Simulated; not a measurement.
# The CdS/CdSe superlattice along [001]: levels across the interface

Wanted: how the levels line up in the CdS/CdSe superlattice along [001]. Spin–orbit coupling is left out of the bands throughout.

Calculated with an electronic-structure code; DFT, LDA, plane-wave PAW, default files, scalar-relativistic.

This is a report of a sequence of runs, with most program output left out.

## 1. The starting structure

The cell holds 16 atoms: 8 Cd, 4 S and 4 Se. Cell: a = 4.179 Å, b = 4.179 Å, c = 24.285 Å, α = 90.0°, β = 90.0°, γ = 90.0°. It derives from CdS and CdSe. How the cell was made: superlattice; lower half CdS; upper half CdSe; 8 atomic planes a side; in-plane lattice 5.9099 Å as the cubic edge; in-plane lattice (Å): 5.9099. The structure's axis is c.

## 2. Relaxation

Atoms near a foreign or missing neighbour move off the ideal sites, so they are relaxed first.

input.yaml reads:

```yaml
crystal:
  lattice:
    - [4.1789201833, 0.0, 0.0]
    - [0.0, 4.1789201833, 0.0]
    - [0.0, 0.0, 24.2853814313]
  atoms:
    - { symbol: Cd, position: [0.0, 0.0, 0.0] }
    - { symbol: S, position: [0.5, 0.0, 0.0591757829] }
    - { symbol: Cd, position: [0.5, 0.5, 0.1183515659] }
    - { symbol: S, position: [0.0, 0.5, 0.1775273488] }
    - { symbol: Cd, position: [0.0, 0.0, 0.2367031318] }
    - { symbol: S, position: [0.5, 0.0, 0.2958789147] }
    - { symbol: Cd, position: [0.5, 0.5, 0.3550546976] }
    - { symbol: S, position: [0.0, 0.5, 0.4142304806] }
    - { symbol: Cd, position: [0.0, 0.0, 0.4734062635] }
    - { symbol: Se, position: [0.5, 0.0, 0.5392304806] }
    - { symbol: Cd, position: [0.5, 0.5, 0.6050546976] }
    - { symbol: Se, position: [0.0, 0.5, 0.6708789147] }
    - { symbol: Cd, position: [0.0, 0.0, 0.7367031318] }
    - { symbol: Se, position: [0.5, 0.0, 0.8025273488] }
    - { symbol: Cd, position: [0.5, 0.5, 0.8683515659] }
    - { symbol: Se, position: [0.0, 0.5, 0.9341757829] }
kpoints:
  mp_grid: { grid: [6, 6, 1] }
scf:
  occupations: { method: fermi_dirac, width: 0.02 }
  n_extra_bands: 16
hamiltonian:
  xc: lda
  pseudopotentials: { kind: paw }
output:
  forces: true
relax:
  f_tol: 0.03
  max_steps: 40
  cell: { fix: [a, b, angles] }
```

Started as:

```
> dft run input.yaml --threads 3 --pin off --max-ram 8192MiB --backend cpu --events-out ev --progress --plain --runs-dir out
```

Wall time 66 s (3 threads of Intel Xeon at 2.80GHz (Skylake/Cascade Lake), shared host); peak memory 1.4 GiB.

Step by step:

| step | energy less that of the first step (eV) | largest force component (eV/Å) | pressure (GPa) | volume (Å³) |
| --- | --- | --- | --- | --- |
| 1 | 0.0000 | 0.0570 | -2.39 | 424.10 |
| 2 | -0.1438 | 0.1217 | 0.21 | 405.49 |
| 3 | -0.1525 | 0.0107 | -0.11 | 407.49 |
| 4* | -0.1502 | 0.0109 | -0.11 | 407.49 |

Relaxation steps marked * repeat the geometry before them on a plane-wave basis chosen anew for their cell, so energy and pressure can jump there.

Forces are held to the 8 operations that the run works with; a distortion that breaks them can't arise in this run.

| cell as run | before | after | change |
| --- | --- | --- | --- |
| a (Å) | 4.179 | 4.179 | +0.0 % |
| b (Å) | 4.179 | 4.179 | +0.0 % |
| c (Å) | 24.285 | 23.334 | -3.9 % |
| volume (Å³/atom) | 26.51 | 25.47 | -3.9 % |

This step gave:

```
free energy         : -89963.4488 eV
Fermi energy        : 7.847 eV
gap by band count   : 0.5707 eV
symmetry operations : 8
pressure            : -0.1137 GPa
```

The relaxation ends with a largest force component of 0.011 eV/Å.

## 3. Bands by layer

The main run: states along the in-plane path, weighed by the side they lie on, with the projected DOS and the planar potential.

input.yaml reads:

```yaml
crystal:
  lattice:
    - [4.1789201833, 0.0, 0.0]
    - [0.0, 4.1789201833, 0.0]
    - [0.0, 0.0, 23.3339214535]
  atoms:
    - { symbol: Cd, position: [0.0, 0.0, 0.0002658652] }
    - { symbol: S, position: [0.5, 0.0, 0.0595265048] }
    - { symbol: Cd, position: [0.5, 0.5, 0.1186273213] }
    - { symbol: S, position: [0.0, 0.5, 0.1776480544] }
    - { symbol: Cd, position: [0.0, 0.0, 0.2367031318] }
    - { symbol: S, position: [0.5, 0.0, 0.2957582092] }
    - { symbol: Cd, position: [0.5, 0.5, 0.3547789422] }
    - { symbol: S, position: [0.0, 0.5, 0.4138797587] }
    - { symbol: Cd, position: [0.0, 0.0, 0.4731403983] }
    - { symbol: Se, position: [0.5, 0.0, 0.5389605584] }
    - { symbol: Cd, position: [0.5, 0.5, 0.6048317985] }
    - { symbol: Se, position: [0.0, 0.5, 0.6707860602] }
    - { symbol: Cd, position: [0.0, 0.0, 0.7367031318] }
    - { symbol: Se, position: [0.5, 0.0, 0.8026202033] }
    - { symbol: Cd, position: [0.5, 0.5, 0.868574465] }
    - { symbol: Se, position: [0.0, 0.5, 0.9344457051] }
kpoints:
  mp_grid: { grid: [6, 6, 1] }
scf:
  occupations: { method: fermi_dirac, width: 0.02 }
  n_extra_bands: 21
hamiltonian:
  xc: lda
  pseudopotentials: { kind: paw }
output:
  forces: true
  stress: true
  write_potential: true
  volumetric_format: []
  dos:
    projected: true
    de: 0.05
    e_range: [-30, 12]
    nscf_kmesh: { grid: [10, 10, 2] }
    method: { smearing: { sigma: 0.1, scheme: gaussian } }
  eigenstates:
    kpoints:
      - [0.5, 0.5, 0.0]
      - [0.46428571, 0.46428571, 0.0]
      - [0.42857143, 0.42857143, 0.0]
      - [0.39285714, 0.39285714, 0.0]
      - [0.35714286, 0.35714286, 0.0]
      - [0.32142857, 0.32142857, 0.0]
      # [... 26 more points ...]
      - [0.5, 0.4, 0.0]
      - [0.5, 0.45, 0.0]
    e_range: [-8.0, 6.0]
    unfold:
      supercell_matrix: [[1, 0, 0], [0, 1, 0], [0, 0, 1]]
      layers: { axis: 3, edges: [0.11753, 0.2967, 0.61088, 0.7967] }
```

Elapsed: 3.2 min, on 3 threads; peak memory 2.2 GiB.

This step gave:

| Property | Result |
| --- | --- |
| gap on the k-mesh | 0.5706 eV |
| zero of energy | valence-band maximum |
| share of occupied states in no projected shell | 0.0113 of the occupied states in the window |

A(k,E), total over k along the path and E. Zero: valence-band maximum.

Ten even steps from '_' (0.2 eV⁻¹) to '@' (14.8 eV⁻¹), each cell a mean:
```
----::--------======--::............------::........--======--::::----
----====--------====--::....__....::::..______________..::::--++==----
========++++==::..::--------------::..................::--====------==
--------::::::::::..::--====--====----::::::::::..::----==--====------
......__________::::____..::::::........::::::::--::::..________......
__________________..::......__......::::::..........__________________
______________________................________________________________
______________________________________________________________________
__________________________......______________________________________
____________________..::----------::::......__________________________
____________..::==========------==--======++==++++==--..______________
______..::==++==--------==++++++========++++**********##++==::..______
==++**##**++==----====++++======++==----::------::--==******####**++==
@@%%**++==========++==----------::------::............::--++****##%%@@
..::::::::--------....::..........::..::::....______________..::::::..
____....::::::::::::..................::..::......................____
++++++++====----::::::..............::::--------------====++++++++++++
::::........____________________________....::::::::::::::......::::::
______________________________________________________________________
______________________________________________________________________
..................______________________..............................
@@@@@@@@%%%%####****++++++++++++++++++****##%%@@@@@@@@@@@@@@@@%%@@@@@@
```
Columns: k along the path (Å⁻¹) from 0 to 2.57; rows upwards: E (eV) from -7.41 to 5.50.

A(k,E), CdS middle over k along the path and E. Zero: valence-band maximum.

Ten even steps from '_' (0.03 eV⁻¹) to '@' (3.04 eV⁻¹), each cell a mean:
```
----::--------------::..............::::::::......::--======--::::----
--==++============--::....______....::..______________..::::==++++==--
--------======::..::==--::::::::::::..____________......--++==::::----
::::::::......::....::==========----::::::::::::....------..::--::::::
....____________....____..::::::........::::::::::::....__________....
__________________........______......::............__________________
______________________..__..........__________________________________
______________________________________________________________________
____________________________..________________________________________
____________________....::..::........________________________________
______________..----------======----====----::::::....________________
________..--====----------==++==========++++##%%%%%%**==--::..________
::--==****++----------====------====----------------++##**++****==--::
@@@@**==--------==++++====++++++======::::............::==****++##@@@@
::::----------==--::::::::......::::..::::....______________..::--::::
________..::::..::::................::....................____________
----========----::::::....______....::::--::::::----------========----
====--::......__________________________..::--------------::::::--====
______________________________________________________________________
______________________________________________________________________
..................______________________..............................
##%%##%%####******++++++++++++++++++++++++**##%%%%%%%%%%%%%%%%%%%%%%##
```
Columns: k along the path (Å⁻¹) from 0 to 2.57; rows upwards: E (eV) from -7.41 to 5.50.

A(k,E), CdSe middle over k along the path and E. Zero: valence-band maximum.

Ten even steps from '_' (0.04 eV⁻¹) to '@' (2.55 eV⁻¹), each cell a mean:
```
::::::----::::--======::::::::::::::====--::..______::======--::::::::
::------::::::----++----::......::==::________________..::::--====--::
========++**++--....------======--....................::::--------====
========--::----::....--==----------::::....::::....::--====++++======
::::....________::::____....::..........::::..::::::::::________..::::
____________________::......____....::::::::::......__________________
______________________..............__________________________________
________________________..______..____________________________________
__________________________......______________________________________
__________________..::--==++++++====--::::::......____________________
____________..--==++++==------------==++++****##%%##++..______________
______..--++++==------====++**++++++++++++====------**%%##++--..______
**##%%%%**====--==++++**++======++==--::....::::::::--==**####%%%%##**
@@%%**++++====++====--............::--::::..............::--++++**%%@@
........::::::--::..........__........::::::..________________........
......::----::::::::..................::..::....::::::::::............
******++==------::::::::..........::::::----==========++++************
__________________________________________..::::::::........__________
______________________________________________________________________
______________________________________________________________________
................______________________________........................
@@@@@@@@@@%%####****++++++======++++******##%%@@@@@@@@@@@@@@@@@@@@@@@@
```
Columns: k along the path (Å⁻¹) from 0 to 2.57; rows upwards: E (eV) from -7.41 to 5.50.

Peaks of A(k,E) at the labelled points: for each region the eleven nearest the zero at most, each over 6 % of that point's highest, less those above the energy where the solved bands run out; weight and spread sum the levels within three half widths or 0.3 eV, so near peaks share levels. Peaks of the spectral function, the first 40 of 82 rows:

| point | weight on | E (eV) | A (1/eV) | weight near the peak | rms spread of levels (eV) |
| --- | --- | --- | --- | --- | --- |
| M | total | -7.11 | 16.59 | 14 | 0.23 |
| M | total | -4.37 | 9.547 | 8 | 0.163 |
| M | total | -4.23 | 9.435 | 8 | 0.163 |
| M | total | -2.27 | 19.78 | 16 | 0.193 |
| M | total | 2.97 | 4.846 | 2 | 0 |
| M | total | 3.77 | 13.2 | 6 | 0.02 |
| M | total | 4.45 | 8.46 | 4 | 0.058 |
| M | total | 5.13 | 8.448 | 4 | 0.043 |
| M | CdS middle | -7.07 | 2.894 | 1.498 | 0.081 |
| M | CdS middle | -4.55 | 3.201 | 1.522 | 0.037 |
| M | CdS middle | -2.45 | 3.633 | 3.032 | 0.19 |
| M | CdS middle | 2.97 | 0.642 | 0.254 | 0 |
| M | CdS middle | 3.79 | 2.134 | 0.955 | 0.014 |
| M | CdS middle | 4.49 | 1.935 | 0.867 | 0.042 |
| M | CdS middle | 5.13 | 1.918 | 0.913 | 0.043 |
| M | CdSe middle | -7.13 | 3.276 | 2.442 | 0.217 |
| M | CdSe middle | -4.19 | 2.984 | 1.396 | 0.021 |
| M | CdSe middle | -2.23 | 4.257 | 2.828 | 0.13 |
| M | CdSe middle | 2.97 | 1.112 | 0.469 | 0 |
| M | CdSe middle | 3.79 | 2.796 | 1.283 | 0.015 |
| M | CdSe middle | 4.45 | 1.174 | 0.524 | 0.059 |
| M | CdSe middle | 5.11 | 1.275 | 0.592 | 0.04 |
| Γ | total | -2.63 | 5.833 | 4 | 0.149 |
| Γ | total | -2.35 | 6.426 | 6 | 0.267 |
| Γ | total | -1.97 | 6.956 | 6 | 0.249 |
| Γ | total | -1.75 | 7.121 | 6 | 0.28 |
| Γ | total | -1.27 | 12.12 | 6 | 0.065 |
| Γ | total | -0.47 | 8.103 | 5 | 0.174 |
| Γ | total | -0.03 | 7.392 | 5 | 0.186 |
| Γ | total | 0.55 | 2.95 | 1 | 0 |
| Γ | total | 1.93 | 4.638 | 2 | 0.003 |
| Γ | total | 3.21 | 9.05 | 6 | 0.196 |
| Γ | total | 3.59 | 4.965 | 7 | 0.298 |
| Γ | CdS middle | -3.75 | 0.975 | 0.425 | 0.015 |
| Γ | CdS middle | -2.35 | 2.32 | 1.583 | 0.207 |
| Γ | CdS middle | -2.01 | 1.151 | 1.406 | 0.237 |
| Γ | CdS middle | -1.75 | 1.029 | 0.889 | 0.293 |
| Γ | CdS middle | -1.27 | 2.247 | 1.11 | 0.065 |
| Γ | CdS middle | -0.55 | 1.959 | 0.86 | 0.04 |
| Γ | CdS middle | -0.09 | 0.772 | 0.313 | 0.139 |

The DOS has structure finer than the step of the table below, so its rows give means over 1 eV, whole bins alone (the curve runs from -14.6 to 6.12 eV). Peaks (eV: height): total -12.4: 42.0, -7.9: 130, -7.6: 135, -4.3: 19.0; Cd 4d -7.9: 122, -7.6: 133; S 3p -4.4: 6.37, -2.1: 8.05, -1.7: 7.94, -1.3: 7.32; Se 4p -7.9: 3.92, -4.3: 6.81, -1.6: 7.48, -1.2: 7.53; Se 4s -12.4: 21.7.

* holds the states left over by the projection beside any projected weight of its own. The DOS by E, zero at the valence-band maximum; means over each step; 7 of 8 lines; values in states/eV/cell:

| E (eV) | total | Cd 4d | S 3p | Se 4p | Se 4s | S 3s | Cd 5s |
| --- | --- | --- | --- | --- | --- | --- | --- |
| -14 | 0 | 0 | 0 | 0 | 0 | 0 | 0 |
| -13 | 3.79 | 0.159 | 0.00233 | 0.00455 | 2.07 | 0.918 | 0.625 |
| -12 | 12.2 | 1.05 | 0.00640 | 0.00634 | 4.74 | 5.65 | 0.707 |
| -11 | 0 | 0 | 0 | 0 | 0 | 0 | 0 |
| -10 | 0 | 0 | 0 | 0 | 0 | 0 | 0 |
| -9 | 0 | 0 | 0 | 0 | 0 | 0 | 0 |
| -8 | 63.7 | 60.8 | 1.37 | 1.10 | 0.0419 | 0.0415 | 0.224 |
| -7 | 16.3 | 15.1 | 0.113 | 0.0952 | 0.354 | 0.433 | 0.206 |
| -6 | 0 | 0 | 0 | 0 | 0 | 0 | 0 |
| -5 | 2.00 | 0.0458 | 1.03 | 0.313 | 0.0109 | 0.0239 | 0.550 |
| -4 | 10.3 | 0.491 | 2.97 | 3.36 | 0.157 | 0.192 | 2.97 |
| -3 | 6.15 | 0.402 | 2.90 | 1.79 | 0.117 | 0.120 | 0.578 |
| -2 | 15.0 | 0.809 | 6.82 | 6.15 | 0.0689 | 0.0728 | 0.359 |
| -1 | 12.8 | 0.800 | 4.94 | 6.38 | 0.0276 | 0.0253 | 0.127 |
| 0 | 1.82 | 0.130 | 0.437 | 1.20 | 0.00190 | 0.00236 | 0.00922 |
| 1 | 0.137 | 0.00154 | 0.0146 | 0.0197 | 0.0120 | 0.0145 | 0.0718 |
| 2 | 1.14 | 0.00611 | 0.131 | 0.160 | 0.0669 | 0.0837 | 0.591 |
| 3 | 6.13 | 0.0177 | 0.595 | 0.662 | 0.171 | 0.217 | 2.56 |
| 4 | 9.88 | 0.0297 | 0.943 | 1.03 | 0.0959 | 0.122 | 3.30 |
| 5 | 9.75 | 0.0238 | 0.697 | 0.641 | 0.0143 | 0.0204 | 1.60 |

This run's widths, added to any smearing of the DOS itself: Gaussian 0.35 eV, Lorentzian 0.2 eV plus 0.05 an eV of depth. The intensity by binding energy, zero at the valence-band maximum; values in % of the maximum within 13 eV:

| binding energy (eV) | 21.2 eV | 40.8 eV | 600 eV | 1486.7 eV | 5414.7 eV |
| --- | --- | --- | --- | --- | --- |
| -1 | 1.30 | 0.230 | 0.304 | 0.317 | 0.435 |
| 0 | 8.87 | 0.639 | 1.13 | 1.26 | 1.97 |
| 1 | 48.8 | 2.63 | 5.49 | 5.92 | 9.36 |
| 2 | 50.1 | 2.75 | 5.87 | 6.11 | 9.70 |
| 3 | 18.9 | 1.69 | 3.01 | 3.12 | 5.29 |
| 4 | 24.5 | 2.28 | 4.14 | 4.68 | 9.74 |
| 5 | 7.83 | 2.14 | 2.64 | 2.72 | 3.95 |
| 6 | 5.92 | 5.00 | 5.11 | 5.15 | 5.50 |
| 7 | 34.1 | 34.7 | 35.0 | 35.1 | 36.3 |
| 8 | 81.4 | 79.8 | 79.8 | 79.8 | 79.7 |
| 9 | 8.66 | 8.39 | 8.48 | 8.52 | 8.88 |
| 10 | 2.69 | 2.61 | 2.77 | 2.86 | 3.57 |
| 11 | 1.33 | 1.46 | 1.88 | 2.14 | 4.16 |
| 12 | - | 2.41 | 5.13 | 6.82 | 20.0 |
| 13 | - | 1.36 | 3.06 | 4.19 | 13.2 |
| 14 | - | 0.500 | 0.811 | 1.01 | 2.61 |

(Continued in part 2 of 3.)

[Logs are printed without paths, hosts, clocks, repeated set-up lines and the standing remarks that a program may print on its own settings, such as how far it seeks lower states.]

[Hosts, paths, dates, database ids (printed as entryN), source tags and the programs' standing remarks are cut or masked in the printed files.]

[Maps of the electrostatic potential energy from the program leave out the sawtooth potential of an applied field or a dipole correction, so their vacuum need not be flat; work functions include it.]
